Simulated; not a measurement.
**Charge state −1 of V_S (site 1) in SrAl2S4 (Cccm)**

One charge state (−1) of a vacancy in SrAl2S4 (Cccm), run in a cell of 56 host atoms with 1 S taken out.

Main program and level: unnamed code; plane-wave PAW DFT, PBEsol; relaxation and single points of a defect supercell at fixed charge in a uniform background.

## Step 1: The structure

The cell holds 55 atoms: 8 Sr, 16 Al and 31 S. Cell: a = 14.695 Å, b = 11.978 Å, c = 11.937 Å, α = 75.8°, β = 52.2°, γ = 52.0°. It derives from SrAl2S4 (space group Cccm). Nearest the centre at fractional (0.324, 0.676, 0.591): Al13 at 2.25 Å, Al10 at 2.29 Å, Sr6 at 3.07 Å, Sr2 at 3.07 Å, S29 at 3.27 Å, S28 at 3.42 Å, S30 at 3.63 Å, Al12 at 3.71 Å. The cell carries charge −1.

Screening for the image-charge correction: ε∞ = (5.15, 4.65, 4.64), ε0 = (9.32, 8.46, 7.92), from a response run on this crystal (DFPT, PBEsol) at that run's own cell.

The cell's shortest repeat is 11.8 Å.

Spin is on, and the cell's moment is fixed at 1 μB.

## Step 2: Relaxation, PBEsol

Each atom starts 0.05 Å or so off its site in a random direction: a symmetric start keeps its symmetry, and would miss off-centre moves and Jahn–Teller distortions. Forces are taken at one point at (¼, ¼, ¼). The cell holds 1 electron more than the neutral one, with a uniform background that keeps it neutral on the whole. The electron count is odd, so at least one spin is unpaired; this run locks the moment at 1 μB.

qm1_M1.relax/input.yaml

```yaml
crystal:
  lattice:
    - [0.0, 10.36681709, 10.41477452]
    - [5.91708563, 0.0, 10.41477452]
    - [5.91708563, 10.36681709, 0.0]
  atoms:
    - { symbol: Sr, position: [0.375, 0.875, 0.125] }
    - { symbol: Sr, position: [0.375, 0.875, 0.625] }
    - { symbol: Sr, position: [0.875, 0.375, 0.125] }
    - { symbol: Sr, position: [0.875, 0.375, 0.625] }
    - { symbol: Sr, position: [0.125, 0.625, 0.375] }
    - { symbol: Sr, position: [0.125, 0.625, 0.875] }
    - { symbol: Sr, position: [0.625, 0.125, 0.375] }
    - { symbol: Sr, position: [0.625, 0.125, 0.875] }
    - { symbol: Al, position: [0.11860939, 0.88139061, 0.11981368] }
    - { symbol: Al, position: [0.11860939, 0.88139061, 0.61981368] }
    - { symbol: Al, position: [0.61860939, 0.38139061, 0.11981368] }
    - { symbol: Al, position: [0.61860939, 0.38139061, 0.61981368] }
    - { symbol: Al, position: [0.38139061, 0.61860939, 0.38018632] }
    - { symbol: Al, position: [0.38139061, 0.61860939, 0.88018632] }
    - { symbol: Al, position: [0.88139061, 0.11860939, 0.38018632] }
    - { symbol: Al, position: [0.88139061, 0.11860939, 0.88018632] }
    - { symbol: Al, position: [0.36981368, 0.13018632, 0.36860939] }
    - { symbol: Al, position: [0.36981368, 0.13018632, 0.86860939] }
    - { symbol: Al, position: [0.86981368, 0.63018632, 0.36860939] }
    - { symbol: Al, position: [0.86981368, 0.63018632, 0.86860939] }
    - { symbol: Al, position: [0.13018632, 0.36981368, 0.13139061] }
    - { symbol: Al, position: [0.13018632, 0.36981368, 0.63139061] }
    - { symbol: Al, position: [0.63018632, 0.86981368, 0.13139061] }
    - { symbol: Al, position: [0.63018632, 0.86981368, 0.63139061] }
    - { symbol: S, position: [0.32363615, 0.67636385, 0.09106717] }
    - { symbol: S, position: [0.32363615, 0.67636385, 0.59106717] }
    - { symbol: S, position: [0.82363615, 0.17636385, 0.09106717] }
    - { symbol: S, position: [0.82363615, 0.17636385, 0.59106717] }
    - { symbol: S, position: [0.17636385, 0.82363615, 0.40893283] }
    - { symbol: S, position: [0.17636385, 0.82363615, 0.90893283] }
    - { symbol: S, position: [0.67636385, 0.32363615, 0.40893283] }
    - { symbol: S, position: [0.67636385, 0.32363615, 0.90893283] }
    - { symbol: S, position: [0.34106717, 0.15893283, 0.07363615] }
    - { symbol: S, position: [0.34106717, 0.15893283, 0.57363615] }
    - { symbol: S, position: [0.84106717, 0.65893283, 0.07363615] }
    - { symbol: S, position: [0.84106717, 0.65893283, 0.57363615] }
    - { symbol: S, position: [0.15893283, 0.34106717, 0.42636385] }
    - { symbol: S, position: [0.15893283, 0.34106717, 0.92636385] }
    - { symbol: S, position: [0.65893283, 0.84106717, 0.42636385] }
    - { symbol: S, position: [0.65893283, 0.84106717, 0.92636385] }
    - { symbol: S, position: [0.41743096, 0.91743096, 0.33256904] }
    - { symbol: S, position: [0.41743096, 0.91743096, 0.83256904] }
    - { symbol: S, position: [0.91743096, 0.41743096, 0.33256904] }
    - { symbol: S, position: [0.91743096, 0.41743096, 0.83256904] }
    - { symbol: S, position: [0.08256904, 0.08256904, 0.16743096] }
    - { symbol: S, position: [0.08256904, 0.08256904, 0.66743096] }
    - { symbol: S, position: [0.58256904, 0.58256904, 0.16743096] }
    - { symbol: S, position: [0.58256904, 0.58256904, 0.66743096] }
    - { symbol: S, position: [0.08256904, 0.58256904, 0.16743096] }
    - { symbol: S, position: [0.08256904, 0.58256904, 0.66743096] }
    - { symbol: S, position: [0.58256904, 0.08256904, 0.16743096] }
    - { symbol: S, position: [0.58256904, 0.08256904, 0.66743096] }
    - { symbol: S, position: [0.41743096, 0.41743096, 0.33256904] }
    - { symbol: S, position: [0.41743096, 0.41743096, 0.83256904] }
    - { symbol: S, position: [0.91743096, 0.91743096, 0.33256904] }
    - { symbol: S, position: [0.91743096, 0.91743096, 0.83256904] }
  supercell: [1, 1, 1]
  defects: [{ vacancy: 25 }]
total_charge: -1
basis:
  ecutwfc: 420
  xc_grid: 2
hamiltonian:
  xc: pbesol
kpoints:
  mp_grid: { grid: [1, 1, 1], shift: [0.25, 0.25, 0.25] }
magnetization:
  spin_polarized: true
  initial_magnetization: 1
  spin_locking: { lock_magnetization: hard }
scf:
  occupations: { method: fixed }
  max_iter: 100
output:
  forces: true
  charged_corrections: { epsilon: [5.15, 4.65, 4.64], static_epsilon: [9.32, 8.46, 7.92] }
relax:
  f_tol: 0.02
  max_steps: 80
  random_displacement: { amplitude: 0.05, seed: 2540 }
checkpoint:
  write: "../qm1_M1.relax.run"
  compress: false
  write_wavefunctions: true
  write_every: 100000
```

On the command line:

```bash
$ dft run input.yaml --threads 4 --pin off --max-ram 7536MiB --backend cpu --events-out ev --progress --plain --runs-dir out
```

Numbers of over 12 decimals in the logs are rounded to 6 here.

The log of the run:

```text
[... repeated set-up lines and file paths are left out, and long positions are rounded to six places ...]
Engine: dft, aarch64-unknown-linux-gnu
Pseudopotentials: kind: paw
Pseudopotential: Sr, paw, valence charge 10, recommended cutoff 420 eV (normal), Sr.paw
Pseudopotential: Al, paw, valence charge 3, recommended cutoff 420 eV (normal), Al.paw
Pseudopotential: S, paw, valence charge 6, recommended cutoff 420 eV (normal), S.paw
Functional definition: PBEsol
  exchange = pbesol_x
  correlation = pbesol_c
Crystal: 55 atoms, lattice volume = 1277.713 Å³
Basis set: ecut = 420 eV, 24919 PW (Γ), exchange–correlation on 200×162×160 points (8 copies of the dense FFT grid, shifted against one another)
Bands: 213, of which v1, the nominal top of the filled ones, is band 158 counted from 1 (157 counted from 0)
Symmetry: 1 space group operations
k-points: 1
Non-local potential: Sr, projectors of the file, l = 0: 3, l = 1: 2, l = 2: 2
Non-local potential: Al, projectors of the file, l = 0: 2, l = 1: 2, l = 2: 1
Non-local potential: S, projectors of the file, l = 0: 2, l = 1: 2, l = 2: 2
PAW form: soft (Blöchl's): semilocal exchange-correlation on the pseudo side does not see the compensation charge
PAW frozen core: Sr, regenerated for the run's functional, and the local potential with it (the file was generated under x = pbe(κ = 0.804, μ = 0.219515), c = pbe(β = 0.066725))
PAW frozen core: Al, regenerated for the run's functional, and the local potential with it (the file was generated under x = pbe(κ = 0.804, μ = 0.219515), c = pbe(β = 0.066725))
PAW frozen core: S, regenerated for the run's functional, and the local potential with it (the file was generated under x = pbe(κ = 0.804, μ = 0.219515), c = pbe(β = 0.066725))
PAW one-centre angular grid: Sr, 110 points (default); XC on 64 Gauss nodes
PAW one-centre angular grid: Al, 110 points (default); XC on 64 Gauss nodes
PAW one-centre angular grid: S, 110 points (default); XC on 64 Gauss nodes
Initial density: superposition of atomic densities (chi_scale 0.1, normalization cell, long waves kept (reshape's long-wave potential 0.09 eV rms))
Starting moments: Σ|m| = 1 μB on 55 of 55 sites
Initial wavefunctions: pseudopotential atomic-orbital guess
Functional: x = pbesol(κ = 0.804, μ = 0.123457), c = pbesol(β = 0.046)
SCF iter   1: F=—  HF=-63842.875031 eV  |F-HF|=—  |Δ(HF+E_count)|=         —  Δρ=1.78e-2 (↑1.76e-2 ↓1.78e-2)  dr2=2.85e1  dr2_m=2.07e-2  M=1.000 μB ∫|m|=1.003 μB  β_m=0.30  ethr=3.10e-3  ⟨swp⟩=8.0  Hψ=1514  notcnv=0  defer=102
preconditioner: auto → Resta (q_TF=auto, 2.160 Å⁻¹)  ε∞=4.0  [insulator: Δε(μ)=0.183 eV  Ē_g=9.539 eV  n_scr=192 (ndim 8)  ℏωp=16.5 eV  f_vac=0.000  ε∞_Penn≈4.0]
spin=Collinear: Resta preconditioning applied to the charge; magnetization (m = ρ↑ − ρ↓) channel mixes plain (no charge-response kernel on spin).
SCF iter   2: F=—  HF=-63837.661957 eV  |F-HF|=—  |Δ(HF+E_count)|=    5.21e0  Δρ=1.27e-2 (↑1.26e-2 ↓1.27e-2)  dr2=1.45e1  dr2_m=1.04e-2  M=1.000 μB ∫|m|=1.006 μB  β_m=0.65  ethr=3.10e-3  ⟨swp⟩=4.0  Hψ=772  notcnv=0  defer=106
SCF iter   3: F=—  HF=-63832.379542 eV  |F-HF|=—  |Δ(HF+E_count)|=    5.28e0  Δρ=2.11e-3 (↑2.07e-3 ↓2.11e-3)  dr2=2.61e-1  dr2_m=2.47e-4  M=1.000 μB ∫|m|=1.055 μB  β_m=0.80  ethr=3.10e-3  ⟨swp⟩=4.0  Hψ=1129  notcnv=0  defer=106
SCF iter   4: F=—  HF=-63832.415900 eV  |F-HF|=—  |Δ(HF+E_count)|=   3.64e-2  Δρ=5.45e-4 (↑5.45e-4 ↓5.27e-4)  dr2=3.18e-2  dr2_m=3.72e-5  M=1.000 μB ∫|m|=1.073 μB  β_m=0.85  ethr=8.28e-5  ⟨swp⟩=4.5  Hψ=722  notcnv=0  defer=107
SCF iter   5: F=—  HF=-63832.426640 eV  |F-HF|=—  |Δ(HF+E_count)|=   1.07e-2  Δρ=1.99e-4 (↑1.99e-4 ↓1.81e-4)  dr2=5.37e-3  dr2_m=1.15e-5  M=1.000 μB ∫|m|=1.072 μB  β_m=0.93  ethr=1.01e-5  ⟨swp⟩=4.0  Hψ=530  notcnv=0  defer=107
SCF iter   6: F=—  HF=-63832.432485 eV  |F-HF|=—  |Δ(HF+E_count)|=   5.85e-3  Δρ=8.18e-5 (↑8.18e-5 ↓7.78e-5)  dr2=1.02e-3  dr2_m=1.40e-6  M=1.000 μB ∫|m|=1.073 μB  β_m=0.96  ethr=1.70e-6  ⟨swp⟩=3.5  Hψ=625  notcnv=0  defer=107
SCF iter   7: F=—  HF=-63832.433814 eV  |F-HF|=—  |Δ(HF+E_count)|=   1.33e-3  Δρ=3.08e-5 (↑3.08e-5 ↓2.76e-5)  dr2=1.11e-4  dr2_m=2.52e-7  M=1.000 μB ∫|m|=1.073 μB  β_m=0.98  ethr=3.24e-7  ⟨swp⟩=3.0  Hψ=566  notcnv=0  defer=107
SCF iter   8: F=—  HF=-63832.433996 eV  |F-HF|=—  |Δ(HF+E_count)|=   1.82e-4  Δρ=1.12e-5 (↑1.12e-5 ↓1.06e-5)  dr2=1.16e-5  dr2_m=4.62e-8  M=1.000 μB ∫|m|=1.072 μB  β_m=0.99  ethr=3.51e-8  ⟨swp⟩=2.5  Hψ=627  notcnv=0  defer=107
SCF iter   9: F=-63832.434011 eV  HF=-63832.434011 eV  |F-HF|=8.97e-8  |Δ(HF+E_count)|=   1.50e-5  Δρ=3.24e-6 (↑3.24e-6 ↓2.92e-6)  dr2=8.65e-7  dr2_m=1.44e-8  M=1.000 μB ∫|m|=1.072 μB  ethr=3.17e-9  ⟨swp⟩=5.5  Hψ=1283  notcnv=0
SCF 1 converged in 9 iterations: F = -63832.434011 eV  dr2 = 8.65e-7
  greatest PAW one-centre occupation: 0.986 electrons in one spin orbital (limit 2), on the Sr atom at site 3 (counted from 0), in its partial waves of l = 0
relax step   1: F+E_penalty+E_count = -63832.43401101 eV  Δ(F+E_penalty+E_count) = +0.000e0 eV  max|allowed force component| = 1.505e0 eV/Å  Δτ_max = 0.0000 Å  (9 SCF iters, dr2 threshold 1.00e-5 eV, accepted)
[... the SCF cycles and remarks between the steps are left out from here to the last step ...]
relax step   2: F+E_penalty+E_count = -63833.47963648 eV  Δ(F+E_penalty+E_count) = -1.046e0 eV  max|allowed force component| = 6.957e-1 eV/Å  Δτ_max = 0.1963 Å  (6 SCF iters, dr2 threshold 1.00e-4 eV, accepted)
relax step   3: F+E_penalty+E_count = -63833.72125267 eV  Δ(F+E_penalty+E_count) = -2.416e-1 eV  max|allowed force component| = 1.909e-1 eV/Å  Δτ_max = 0.1927 Å  (6 SCF iters, dr2 threshold 3.03e-5 eV, accepted)
relax step   4: F+E_penalty+E_count = -63833.74675377 eV  Δ(F+E_penalty+E_count) = -2.550e-2 eV  max|allowed force component| = 1.025e-1 eV/Å  Δτ_max = 0.0570 Å  (6 SCF iters, dr2 threshold 2.74e-6 eV, accepted)
relax step   5: F+E_penalty+E_count = -63833.74467267 eV  Δ(F+E_penalty+E_count) = +2.081e-3 eV  max|allowed force component| = 1.419e-1 eV/Å  Δτ_max = 0.2000 Å  (8 SCF iters, dr2 threshold 7.91e-7 eV, rejected (line search))
relax step   6: F+E_penalty+E_count = -63833.76450262 eV  Δ(F+E_penalty+E_count) = -1.775e-2 eV  max|allowed force component| = 3.095e-2 eV/Å  Δτ_max = 0.0871 Å  (8 SCF iters, accepted)
relax step   7: F+E_penalty+E_count = -63833.76395869 eV  Δ(F+E_penalty+E_count) = +5.439e-4 eV  max|allowed force component| = 5.528e-2 eV/Å  Δτ_max = 0.1000 Å  (8 SCF iters, rejected (line search))
relax step   8: F+E_penalty+E_count = -63833.76727956 eV  Δ(F+E_penalty+E_count) = -2.777e-3 eV  max|allowed force component| = 1.699e-2 eV/Å  Δτ_max = 0.0467 Å  (8 SCF iters, accepted)
relax step   9: F+E_penalty+E_count = -63833.76694943 eV  Δ(F+E_penalty+E_count) = +3.301e-4 eV  max|allowed force component| = 3.701e-2 eV/Å  Δτ_max = 0.0336 Å  (8 SCF iters, rejected (line search))
SCF iter   1: F=—  HF=-63833.766700 eV  |F-HF|=—  |Δ(HF+E_count)|=         —  Δρ=1.53e-4 (↑1.53e-4 ↓1.42e-4)  dr2=9.61e-4  dr2_m=3.08e-5  M=1.000 μB ∫|m|=1.091 μB  β_m=0.30  ethr=3.64e-6  ⟨swp⟩=6.0  Hψ=797  notcnv=0  defer=107
SCF iter   2: F=—  HF=-63833.766687 eV  |F-HF|=—  |Δ(HF+E_count)|=   1.37e-5  Δρ=1.13e-4 (↑1.13e-4 ↓1.04e-4)  dr2=5.10e-4  dr2_m=1.86e-5  M=1.000 μB ∫|m|=1.091 μB  β_m=0.65  ethr=3.05e-7  ⟨swp⟩=2.0  Hψ=444  notcnv=0  defer=107
SCF iter   3: F=—  HF=-63833.766702 eV  |F-HF|=—  |Δ(HF+E_count)|=   1.53e-5  Δρ=1.87e-5 (↑1.87e-5 ↓1.30e-5)  dr2=1.26e-5  dr2_m=7.81e-7  M=1.000 μB ∫|m|=1.091 μB  β_m=0.73  ethr=1.62e-7  ⟨swp⟩=2.5  Hψ=631  notcnv=0  defer=103
SCF iter   4: F=—  HF=-63833.767730 eV  |F-HF|=—  |Δ(HF+E_count)|=   1.03e-3  Δρ=6.25e-6 (↑6.25e-6 ↓3.85e-6)  dr2=1.65e-6  dr2_m=9.36e-8  M=1.000 μB ∫|m|=1.091 μB  β_m=0.84  ethr=3.99e-9  ⟨swp⟩=3.0  Hψ=631  notcnv=0  defer=96
SCF iter   5: F=—  HF=-63833.767730 eV  |F-HF|=—  |Δ(HF+E_count)|=   4.99e-7  Δρ=1.31e-6 (↑1.31e-6 ↓1.26e-6)  dr2=1.57e-7  dr2_m=1.51e-9  M=1.000 μB ∫|m|=1.091 μB  β_m=0.92  ethr=5.24e-10  ⟨swp⟩=2.5  Hψ=529  notcnv=0  defer=96
iter 6 did not close the SCF: its close was put off for a magnetic moment that had not settled (scf_convergence_deferred on its scf_iter line)
SCF iter   6: F=-63833.767730 eV  HF=-63833.767730 eV  |F-HF|=2.19e-9  |Δ(HF+E_count)|=   6.47e-8  Δρ=5.12e-7 (↑5.12e-7 ↓4.62e-7)  dr2=2.23e-8  dr2_m=3.43e-10  M=1.000 μB ∫|m|=1.091 μB  β_m=0.92  ethr=3.17e-11  ⟨swp⟩=5.0  Hψ=1359  notcnv=0
SCF iter   7: F=-63833.767730 eV  HF=-63833.767730 eV  |F-HF|=2.70e-9  |Δ(HF+E_count)|=   9.48e-9  Δρ=1.86e-7 (↑1.86e-7 ↓1.44e-7)  dr2=2.60e-9  dr2_m=7.60e-11  M=1.000 μB ∫|m|=1.091 μB  ethr=7.09e-12  ⟨swp⟩=2.0  Hψ=1151  notcnv=0
SCF 10 converged in 7 iterations: F = -63833.767730 eV  dr2 = 2.60e-9
relax step  10: F+E_penalty+E_count = -63833.76773036 eV  Δ(F+E_penalty+E_count) = -4.508e-4 eV  max|allowed force component| = 5.025e-3 eV/Å  Δτ_max = 0.0156 Å  (7 SCF iters, accepted)
NSCF: frozen V_eff on 1 k-points
the band table was solved once a step of the walk had ended and its energy, with any forces and stress, was formed, with the checks that follow a solve (2400 applications of the Hamiltonian). They found nothing against the state; [...]
SCF converged after 7 iterations
Stability checked in part: among states of this total moment the steps that led to this state did not find it unstable. No probe was made; neither looks for a lower state of another moment (fixed_total_moment; see scf.lower_state_search)
Magnetization: 1.0000 μB (158.0000 up, 157.0000 down)
Absolute magnetization: 1.0915 μB (∫|ρ↑−ρ↓|, with the PAW one-centre terms)
Spin contamination: 0.0051 ħ² per cell (⟨S²⟩ above its minimum at these occupations)
Per-site moments (μB) at R_I (Å): [(0.00148115, 1.233447), (0.023098, 1.247640), (0.000771847, 1.255804), [... 52 left out ...]
Free energy (F): -63833.767730 eV
Harris-Foulkes:  -63833.767730 eV  (|F-HF|=2.70e-9)
Internal energy: -63833.767730 eV  (E = F + TS)
E sigma→0 (E₀):  -63833.767730 eV
Fermi energy:    7.222682 (↑ 7.222682, ↓ 5.516382) eV
--- Per-component energies (eV) ---
  E_band       = -1016.115157
  E_kinetic    = 5680.298560
  E_local      = -10352.827170  (includes V_loc(G=0)·N_el)
  E_nonlocal   = 2676.179426
  E_hartree    = 3014.508850
  E_xc         = -5009.932483
  E_vxc        = -4501.496078  (∫ρ·V_xc dr)
  E_paw        = -46543.304990  (= ΣΔE_a)
  E_vpaw       = -547.287568  (= ΣTr[D̂ρ^β])
  E_aug_tail   = -0.000001  (compensation charges beyond the density's cutoff)
  E_ewald      = -13301.991356
  E_core_change = 3.301432  (= ΣΔE_core)
  E_smearing   = -0.000000  (= −TS)
  E_closure    = 0.000000  (closes the sum)
  E_deformation_potential = -12.107046  (in the stress; not in F)
  Σ components = -63833.767730   (vs F -63833.767730, Δ=0.00e0)
--- Forces (eV/Å), atoms counted from 1 ---
  atom   1  Sr     0.00009118    -0.00016918     0.00070413
  atom   2  Sr    -0.00068151    -0.00024959    -0.00001374
  [... 3 atoms left out ...]
  atom   6  Sr    -0.00502480    -0.00358834     0.00309656
  [... 3 atoms left out ...]
  atom  10  Al     0.00323071     0.00046502    -0.00299188
  [... 1 atom left out ...]
  atom  12  Al    -0.00225768     0.00086046     0.00069429
  atom  13  Al    -0.00197565    -0.00093017     0.00019409
  [... 14 atoms left out ...]
  atom  28  S     -0.00141719     0.00109127     0.00001269
  atom  29  S     -0.00150662     0.00053964    -0.00070219
  atom  30  S      0.00034180    -0.00047215    -0.00038456
  [... 14 atoms left out ...]
  atom  45  S     -0.00231257     0.00099314    -0.00109211
  [... 9 atoms left out ...]
  atom  55  S     -0.00074386     0.00001306     0.00126074
  max |Σ_I F_I| component: 1.90e-5 eV/Å
--- Charged-cell corrections in eV (Makov–Payne, q = -1.000 e, ε = [9.320, 8.460, 7.920]) ---
  F (periodic)     = -63833.767730  (uncorrected; the corrections below are reported, never added to it)
  E_corr1          = +0.223219  (monopole, q²α_M/2ε̄L, of the cell on which ε is isotropic)
  F Makov-Payne    = -63833.544511  (F + E_corr1; no measured alignment; for a localised charge, not one spread in a band: unchecked)
  no potential alignment in this run, which stands beside a crystal: run the host's input off dft write-host-input, and read the two finished runs by dft place-levels (neither reads a slab, a wire or a sheet, whose cell leaves a vacuum)
--- Band table (eV) ---
  k-point 0 ↑: bands = ["-29.3594", "-29.3395", "-29.2683", "-29.2511", [... 205 left out ...] "10.4559", "10.5034", "10.5694", "10.6051"]
  k-point 0 ↓: bands = ["-29.3552", "-29.3374", "-29.2542", "-29.2472", [... 205 left out ...] "10.4814", "10.5239", "10.5851", "10.6233"]
--- Relaxed structure (10 steps of the walk, 7 accepted, 0 SCFs on fresh bases) ---
  F+E_penalty+E_count = -63833.76773036 eV   max|allowed force component| = 5.025e-3 eV/Å
  atoms:
    - { symbol: Sr, position: [0.373482, 0.865950, 0.136364] }
    - { symbol: Sr, position: [0.363679, 0.884365, 0.627940] }
    [... 3 atoms left out ...]
    - { symbol: Sr, position: [0.128812, 0.628989, 0.862125] }
    [... 3 atoms left out ...]
    - { symbol: Al, position: [0.144482, 0.866625, 0.616620] }
    [... 1 atom left out ...]
    - { symbol: Al, position: [0.618794, 0.380937, 0.615715] }
    - { symbol: Al, position: [0.374923, 0.606633, 0.421925] }
    [... 14 atoms left out ...]
    - { symbol: S, position: [0.180594, 0.816739, 0.413559] }
    - { symbol: S, position: [0.175470, 0.825223, 0.905020] }
    - { symbol: S, position: [0.676470, 0.322742, 0.405836] }
    [... 14 atoms left out ...]
    - { symbol: S, position: [0.077007, 0.095200, 0.666080] }
    [... 9 atoms left out ...]
    - { symbol: S, position: [0.922021, 0.919397, 0.827729] }
```

It took 3.8 min on 4 threads of Arm Neoverse V1, shared host; peak memory 3 GiB; 15 min of CPU time.

Relaxation path:

| step | energy less that of the first step (eV) | largest force component (eV/Å) |
| --- | --- | --- |
| 1 | 0.0000 | 1.5050 |
| 2 | -1.0456 | 0.6957 |
| 3 | -1.2872 | 0.1909 |
| 4 | -1.3127 | 0.1025 |
| 5 | -1.3107 | 0.1419 |
| 6 | -1.3305 | 0.0309 |
| 7 | -1.3299 | 0.0553 |
| 8 | -1.3333 | 0.0170 |
| 9 | -1.3329 | 0.0370 |
| 10 | -1.3337 | 0.0050 |

Relaxation steps 5, 7, 9 were tried and not accepted.

The atoms that moved most (Å, from the sites as typed, ahead of the random displacement, the mean shift of all atoms taken out):

```csv
atom,dx,dy,dz,length
Al13,0.177,0.373,-0.194,0.456
Al10,-0.106,0.242,0.114,0.287
S46,0.103,0.133,-0.090,0.191
Sr1,0.014,0.109,-0.112,0.157
Sr6,-0.052,-0.087,0.079,0.129
S45,0.067,-0.065,0.072,0.118
Sr2,0.074,-0.080,-0.022,0.111
S47,-0.028,-0.104,-0.003,0.108
```

The largest force component ends at 0.0050 eV/Å, within the tolerance of 0.02 eV/Å. The energy fell by 1.33 eV, counted from the randomly displaced start.

The atoms nearest to the centre after the run:

| atom | distance (Å) |
| --- | --- |
| Al13 | 1.878 |
| Al10 | 2.044 |
| Sr6 | 2.956 |
| Sr2 | 3.067 |
| S29 | 3.233 |
| S28 | 3.330 |
| S30 | 3.631 |
| Al12 | 3.682 |
| S55 | 3.702 |
| S46 | 3.731 |

(Continued in part 2 of 2.)

[Logs are printed without paths, hosts, clocks, repeated set-up lines and the standing remarks that a program may print on its own settings, such as how far it seeks lower states.]

[Hosts, paths, dates, database ids (printed as entryN), source tags and the programs' standing remarks are cut or masked in the printed files.]

[A defect's name tells the site on which it was built; relaxed atoms can leave that site.]

[For some hosts the program warned that the k-mesh of the response run may be too coarse for force constants and the static dielectric constant; such warnings are not shown here.]
